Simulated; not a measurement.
# SnS2 (P6_3mc): spin-orbit coupling beyond the local functionals

Wanted: gaps of SnS2 (P6_3mc) with and without spin-orbit coupling, with cost.

Calculated with the unnamed code; density functionals with and without spin-orbit coupling, plane waves, PAW.

## Step 1: The starting structure

Symmetry: P6_3mc, No. 186, hexagonal system. Conventional cell: a = 3.633 Å, b = 3.633 Å, c = 11.430 Å, α = 90.00°, β = 90.00°, γ = 120.00°. Nearest to Sn lie 6 S at 2.56 Å. Nearest to S lie 3 Sn at 2.56 Å. Nearest to S lie 3 Sn at 2.56 Å. Farther neighbours and most contacts between anions are not listed.

The structure was relaxed with LDA. This is not the form that SnS2 usually takes at ambient conditions. The runs that relaxed it are not among those shown. The default PAW set here is soft_2. Its files were made with PBE.

## Step 2: HSE06, 6×6×2 mesh

This step: DFT, HSE06, plane waves, PAW.

Input file input.yaml:

```yaml
crystal:
  lattice:
    - [3.6329522606, 0.0, 0.0]
    - [-1.8164761303, 3.1462289484, 0.0]
    - [0.0, 0.0, 11.4301426265]
  atoms:
    - { symbol: Sn, position: [0.3333333333, 0.6666666667, 0.6251043813] }
    - { symbol: Sn, position: [0.6666666667, 0.3333333333, 0.1251043813] }
    - { symbol: S, position: [0.6666666667, 0.3333333333, 0.7532372228] }
    - { symbol: S, position: [0.3333333333, 0.6666666667, 0.2532372228] }
    - { symbol: S, position: [0.0, 0.0, -0.0033396041] }
    - { symbol: S, position: [0.0, 0.0, 0.4966603959] }
kpoints:
  mp_grid: { grid: [6, 6, 2] }
  band_path:
    path:
      - [0.0, 0.0, 0.0]
      - [0.5, 0.0, 0.0]
      - [0.33333333, 0.33333333, 0.0]
      - [0.0, 0.0, 0.5]
      - [0.5, 0.0, 0.5]
      - [0.33333333, 0.33333333, 0.5]
      - [0.033333333, 0.033333333, 0.0]
    npoints: 1
hamiltonian:
  xc: hse06
scf:
  occupations: { method: fixed }
  n_extra_bands: 6
output:
  eigenvalues: true
```

Started as:

```console
$ dft run input.yaml --threads 3 --pin off --max-ram 92160MiB --backend cuda --events-out ev --progress --plain --runs-dir out --devices 1 --max-vram 13GiB
```

Numbers of over 12 decimals in the logs are rounded to 6 here.

Log:

```text
scf.n_extra_bands = 6 over 26 filled bands (N_el = 52.0): the run solves 32 bands
GPUs: using 1 of 1 available (devices: 1).
Engine: dft, x86_64-unknown-linux-gnu
Pseudopotentials: kind: paw
Pseudopotential: Sn, paw, valence charge 14, recommended cutoff 420 eV (normal), Sn.paw
Pseudopotential: S, paw, valence charge 6, recommended cutoff 420 eV (normal), S.paw
Functional definition: HSE06
  parameter a = 0.25
  parameter omega = 0.11/bohr
  exchange = pbe_x - a*pbe_x_sr(omega) + a*exact_x_sr(omega)
  correlation = pbe_c
davidson cushion auto → on  (no smearing: the cushion is to keep the highest requested band from converging to the state above it; pin scf.eigensolver.cushion to override)
device memory: the entry about to start is reckoned to put 1.1 GiB on a device that reports 54.2 GiB free (of which the cap on the GPU budget leaves the run 13.0 GiB)
GPU FFT provider: cuFFT
GPU libraries: cuBLAS 13.8.2, cuFFT 12.4.0, cuSOLVER 12.3.4
Crystal: 6 atoms, lattice volume = 130.648 Å³
Basis set: ecut = 420 eV, 2499 PW (Γ)
Bands: 32, of which v1, the nominal top of the filled ones, is band 26 counted from 1 (25 counted from 0)
Symmetry: 12 space group operations
Space group: P63mc (ITA 186), of the structure as read, at distance tolerance 5.1e-5 Å
k-points: 14 of 72
Non-local potential: Sn, projectors of the file, l = 0: 2, l = 1: 2, l = 2: 2, l = 3: 2
Non-local potential: S, projectors of the file, l = 0: 2, l = 1: 2, l = 2: 2
PAW form: soft (Blöchl's): semilocal exchange-correlation on the pseudo side does not see the compensation charge
PAW frozen core: Sn, regenerated for the run's functional, and the local potential with it (the file was generated under x = pbe(κ = 0.804, μ = 0.219515), c = pbe(β = 0.066725))
PAW frozen core: S, regenerated for the run's functional, and the local potential with it (the file was generated under x = pbe(κ = 0.804, μ = 0.219515), c = pbe(β = 0.066725))
PAW one-centre angular grid: Sn, 590 points (default); XC on 64 Gauss nodes
PAW one-centre angular grid: S, 110 points (default); XC on 64 Gauss nodes
Initial density: superposition of atomic densities (neutral atoms: chi_scale 0, normalization atom), corrected by the library's trained network
Initial wavefunctions: pseudopotential atomic-orbital guess
GPU buffer pool allocated for 50000 grid points (all kernels)
GPU transforms: local potential and band sums: pruned to the plane-wave sphere, on 25×25×80
Functional: x = pbe(κ = 0.804, μ = 0.219515), c = pbe(β = 0.066725), warm-up for x = pbe(κ = 0.804, μ = 0.219515) + 0.25 (exact − pbe) at short range (hse, ω = 0.207870 Å⁻¹), c = pbe(β = 0.066725); HSE06 as pw.x's `hse` composes it (authors' and Libxc's form: `xc: wpbeh`)
[...]
Frozen-core exchange: fock
SCF iter   1: F=—  HF=-15669.221754 eV  |F-HF|=—  |Δ(HF+E_count)|=         —  Δρ=3.13e-5  dr2=4.38e-6  ethr=1.02e-6  ⟨swp⟩=3.6  Hψ=1057  notcnv=0
preconditioner: auto → none  [insulator: Δε(μ)=1.899 eV  Ē_g=17.723 eV  n_scr=38 (ndim 8)  ℏωp=23.4 eV  f_vac=0.018]
iter 2 solved again at ethr=3.02e-10 eV; its pass at ethr=6.97e-9 eV (dr2=1.57e-7 eV) is discarded
SCF iter   2: F=—  HF=-15669.221755 eV  |F-HF|=—  |Δ(HF+E_count)|=   1.13e-6  Δρ=1.50e-5  dr2=2.86e-7  ethr=3.02e-10  ⟨swp⟩=2.4  Hψ=2609  notcnv=0
SCF iter   3: F=-15669.221756 eV  HF=-15669.221756 eV  |F-HF|=2.24e-8  |Δ(HF+E_count)|=   1.14e-6  Δρ=8.10e-6  dr2=5.77e-8  ethr=3.02e-10  ⟨swp⟩=5.4  Hψ=1470  notcnv=0
SCF 3 converged in 3 iterations: F = -15669.221756 eV  dr2 = 5.77e-8
[...]
hybrid outer 2: dexx = +1.064e-6 eV, tail = 1.44e-7 eV, Δε = 9.72e-4 eV (about 6.20e-5 eV left of the loop's levels)
the search or the solves at the SCF's close seem to have found levels that the self-consistency loop had missed (the run counts 1). By its estimate they hold under 1e-12 electrons; where the run keeps them, the occupations were computed again with them
device memory: the entry about to start is reckoned to put 0.6 GiB on a device that reports 58.8 GiB free (of which the cap on the GPU budget leaves the run 13.0 GiB)
NSCF: frozen V_eff on 7 k-points
hybrid SCF converged: 2 outer / 9 inner (+4 warm-up), last move |dexx| = 1.06e-6 eV, tail = 1.44e-7 eV
Stability not checked: this state was not tested for a lower state beside it, because the functional holds exact exchange (a hybrid, or Hartree-Fock), whose exchange loop this test does not read (fock_operator; see scf.lower_state_search)
Free energy (F): -15669.221756 eV
Frozen-core exchange: fock
Harris-Foulkes:  -15669.221756 eV  (|F-HF|=2.24e-8)
Internal energy: -15669.221756 eV  (E = F + TS)
E sigma→0 (E₀):  -15669.221756 eV
Fermi energy:    6.568516 eV
--- Per-component energies (eV) ---
  E_band       = -297.738393
  E_kinetic    = 801.243527
  E_local      = -2994.179771  (includes V_loc(G=0)·N_el)
  E_nonlocal   = 52.288479
  E_hartree    = 1609.780173
  E_xc         = -909.941456
  E_vxc        = -431.993372  (∫ρ·V_xc dr)
  E_exx        = -118.481553  (= α·E_x^exact, valence–valence)
  E_paw        = -10821.500633  (= ΣΔE_a)
  E_vpaw       = -707.697596  (= ΣTr[D̂ρ^β])
  E_aug_tail   = 0.000005  (compensation charges beyond the density's cutoff)
  E_ewald      = -3288.574879
  E_core_change = 0.144352  (= ΣΔE_core)
  E_smearing   = -0.000000  (= −TS)
  E_closure    = 0.000000  (closes the sum)
  Σ components = -15669.221756   (vs F -15669.221756, Δ=0.00e0)
--- Band table (eV; the first three rows and the last of 14) ---
  k-point 0: bands = [... 22 lower, 6.0372, 6.2469, 6.2469, 6.5685, 9.3822, 10.7248, 10.9824, 11.2091, ... 2 higher]
  k-point 1: bands = [... 22 lower, 6.1615, 6.1615, 6.1615, 6.1615, 10.1762, 10.1762, 11.0853, 11.0853, ... 2 higher]
  k-point 2: bands = [... 22 lower, 5.2326, 6.0739, 6.4001, 6.5317, 10.2205, 10.4364, 11.9818, 12.2517, ... 2 higher]
  k-point 13: bands = [... 22 lower, 5.4836, 5.4836, 5.4851, 5.4851, 9.9089, 9.9089, 13.6297, 13.6297, ... 2 higher]
```

It took 26 s on 1 × NVIDIA H100 80GB HBM3 (shared by 6 runs) with 3 threads of AMD EPYC 7R13 (Zen 3), shared host; peak memory 1.3 GiB.

This step gave:

```
gap                     : 1.888 eV
valence top at          : k = (0.033, 0.033, 0.000)
conduction bottom at    : M
least direct gap        : 2.270 eV
exact-exchange fraction : 0.25
```

The gap is indirect, with the least direct gap 0.38 eV higher.

## Step 3: HSE06+SOC, 6×6×2 mesh

The many-body steps leave out spin-orbit coupling, so its effect is taken from a two-component run, with twice the bands.

This step: DFT, HSE06 with spin-orbit coupling, plane waves, PAW.

Edit input.yaml of step 2 so:

```diff
@@ -27,4 +27,7 @@
 scf:
-  occupations: { method: fixed }
-  n_extra_bands: 6
+  occupations: { method: fermi_dirac, width: 0.02 }
+  n_extra_bands: 12
+magnetization:
+  noncollinear: true
+  spin_orbit: true
 output:
```

Log:

```text
[...]
GPUs: using 1 of 1 available (devices: 1).
[...]
non-collinear run that drives no moment, with spin-orbit: no starting moment large enough to seed its density (crystal.atoms[].spin), no starting occupations that ask for one, no magnetisation constraint and no magnetic field, so the semilocal B_xc is pinned to zero
[...]
GPU FFT provider: cuFFT
GPU libraries: cuBLAS 13.8.2, cuFFT 12.4.0, cuSOLVER 12.3.4
Crystal: 6 atoms, lattice volume = 130.648 Å³
Basis set: ecut = 420 eV, 2499 PW (Γ)
Bands: 64, of which v1, the nominal top of the filled ones, is band 52 counted from 1 (51 counted from 0)
Symmetry: 12 space group operations + 12 with time reversal
[...]
k-points: 14 of 72
Projection manifold: j_resolved (fully-relativistic pseudo-atomic orbitals)
[...]
GPU buffer pool allocated for 50000 grid points (all kernels)
[...]
SCF iter   1: F=—  HF=-15663.355375 eV  |F-HF|=—  |Δ(HF+E_count)|=         —  Δρ=3.65e-2  dr2=1.72e0  dr2_m=0.00e0 (ungated)  ethr=1.00e-1  |M|=0.00e0 ∫|m|=0.00e0 μB  |m|>n=0.0e0 m-floor=0.0e0 τ_xc=0.0e0  β_m=0.30  ⟨swp⟩=4.4  Hψ=3326  notcnv=0
[...]
SCF iter   6: F=-15662.998539 eV  HF=-15662.998532 eV  |F-HF|=6.54e-6  |Δ(HF+E_count)|=   1.69e-4  Δρ=1.35e-4  dr2=1.12e-5  dr2_m=0.00e0 (ungated)  ethr=1.05e-6  |M|=0.00e0 ∫|m|=0.00e0 μB  |m|>n=0.0e0 m-floor=0.0e0 τ_xc=0.0e0  ⟨swp⟩=3.1  Hψ=1928  notcnv=0
SCF 1 stopped early in 6 iterations: F = -15662.998539 eV  dr2 = 1.12e-5
[...]
GPU FFT provider: cuFFT
GPU libraries: cuBLAS 13.8.2, cuFFT 12.4.0, cuSOLVER 12.3.4
Projection manifold: j_resolved (fully-relativistic pseudo-atomic orbitals)
[...]
GPU buffer pool allocated for 50000 grid points (all kernels)
[...]
Frozen-core exchange: fock
SCF iter   1: F=—  HF=-15664.980834 eV  |F-HF|=—  |Δ(HF+E_count)|=         —  Δρ=6.04e-3  dr2=3.46e-2  dr2_m=0.00e0 (ungated)  ethr=2.16e-7  |M|=0.00e0 ∫|m|=0.00e0 μB  |m|>n=0.0e0 m-floor=0.0e0 τ_xc=0.0e0  β_m=0.30  ⟨swp⟩=12.0  Hψ=5589  notcnv=0
[...]
SCF iter   5: F=-15664.989242 eV  HF=-15664.989250 eV  |F-HF|=7.94e-6  |Δ(HF+E_count)|=   3.42e-4  Δρ=1.15e-4  dr2=1.53e-5  dr2_m=0.00e0 (ungated)  ethr=1.82e-7  |M|=0.00e0 ∫|m|=0.00e0 μB  |m|>n=0.0e0 m-floor=0.0e0 τ_xc=0.0e0  ⟨swp⟩=5.1  Hψ=2636  notcnv=0
SCF 2 stopped early in 5 iterations: F = -15664.989242 eV  dr2 = 1.53e-5
[...]
hybrid outer 1: dexx = +2.119e-2 eV, tail = 1.23e-4 eV
GPU FFT provider: cuFFT
GPU libraries: cuBLAS 13.8.2, cuFFT 12.4.0, cuSOLVER 12.3.4
Projection manifold: j_resolved (fully-relativistic pseudo-atomic orbitals)
GPU buffer pool allocated for 50000 grid points (all kernels)
[...]
Frozen-core exchange: fock
SCF iter   1: F=—  HF=-15664.988791 eV  |F-HF|=—  |Δ(HF+E_count)|=         —  Δρ=3.21e-5  dr2=1.26e-6  dr2_m=0.00e0 (ungated)  ethr=1.18e-6  |M|=0.00e0 ∫|m|=0.00e0 μB  |m|>n=0.0e0 m-floor=0.0e0 τ_xc=0.0e0  β_m=0.30  ⟨swp⟩=5.7  Hψ=2144  notcnv=0
[...]
SCF iter   4: F=-15664.988795 eV  HF=-15664.988795 eV  |F-HF|=2.25e-8  |Δ(HF+E_count)|=   9.49e-9  Δρ=5.88e-6  dr2=7.00e-8  dr2_m=0.00e0 (ungated)  ethr=3.09e-10  |M|=0.00e0 ∫|m|=0.00e0 μB  |m|>n=0.0e0 m-floor=0.0e0 τ_xc=0.0e0  ⟨swp⟩=4.0  Hψ=2138  notcnv=0
SCF 3 converged in 4 iterations: F = -15664.988795 eV  dr2 = 7.00e-8
[...]
NSCF: frozen V_eff on 7 k-points
[...]
Magnetization: |M| = 0.0000 μB,  M = (+0.0000, +0.0000, +0.0000) μB
Absolute magnetization: 0.0000 μB (∫|m|)
  site 0: m = (+0.0000, +0.0000, +0.0000) μB, |m| = 0.0000 μB  (R = 1.06 Å)
  site 1: m = (+0.0000, +0.0000, +0.0000) μB, |m| = 0.0000 μB  (R = 1.06 Å)
  site 2: m = (+0.0000, +0.0000, +0.0000) μB, |m| = 0.0000 μB  (R = 1.06 Å)
  site 3: m = (+0.0000, +0.0000, +0.0000) μB, |m| = 0.0000 μB  (R = 1.06 Å)
  site 4: m = (+0.0000, +0.0000, +0.0000) μB, |m| = 0.0000 μB  (R = 1.06 Å)
  site 5: m = (+0.0000, +0.0000, +0.0000) μB, |m| = 0.0000 μB  (R = 1.06 Å)
Free energy (F): -15664.988795 eV
Frozen-core exchange: fock
[...]
Internal energy: -15664.988795 eV  (E = F + TS)
E sigma→0 (E₀):  -15664.988795 eV
Fermi energy:    7.518168 eV
[...]
--- Band table (eV; the first three rows and the last of 14) ---
  k-point 0: bands = [... 48 lower, 6.2745, 6.2745, 6.5753, 6.5753, 9.3849, 9.3849, 10.7278, 10.7278, ... 8 higher]
  k-point 1: bands = [... 48 lower, 6.1917, 6.1917, 6.1917, 6.1917, 10.1782, 10.1782, 10.1782, 10.1782, ... 8 higher]
  k-point 2: bands = [... 48 lower, 6.3949, 6.3954, 6.5356, 6.5389, 10.2163, 10.2211, 10.4331, 10.4378, ... 8 higher]
  k-point 13: bands = [... 48 lower, 5.4912, 5.4912, 5.4964, 5.4964, 9.9051, 9.9051, 9.9150, 9.9150, ... 8 higher]
```

Wall time 88 s (1 × NVIDIA H100 80GB HBM3 (shared by 6 runs) with 3 threads); peak memory 2.1 GiB.

Numbers from this step:

```
gap                     : 1.884 eV
valence top at          : k = (0.033, 0.033, 0.000)
conduction bottom at    : M
least direct gap        : 2.268 eV
exact-exchange fraction : 0.25
```

The gap is that of HSE06.

## Step 4: Together

Times are wall times on 1 × NVIDIA H100 80GB HBM3 (shared by 6 runs) with 3 threads of AMD EPYC 7R13 (Zen 3), shared host, good to a factor of about two.

```tsv
level	gap (eV)	with coupling (eV)	change (eV)	time	with coupling
HSE06	1.89	1.88	−0.004	26 s	88 s
```

## Step 5: Results

```yaml
hse06: 1.89 eV
hse06_soc: 1.88 eV
```

**Reading.** Spin-orbit coupling changes the gap by −0.004 eV and the least direct gap by −0.002 eV.

[Paths, hosts, dates, memory and timing lines, banners, echoed tables and standing remarks are left out of the program output.]

[Logs are printed without paths, hosts, clocks, repeated set-up lines and the standing remarks that a program may print on its own settings, such as how far it seeks lower states.]

[Runs of the session that timed out or met a known fault of the program may be left out.]

[Cells called generated may have been cut or substituted from an entry of the Crystallography Open Database or the Materials Project.]

[Hosts, paths, dates, database ids (printed as entryN), source tags and the programs' standing remarks are cut or masked in the printed files.]
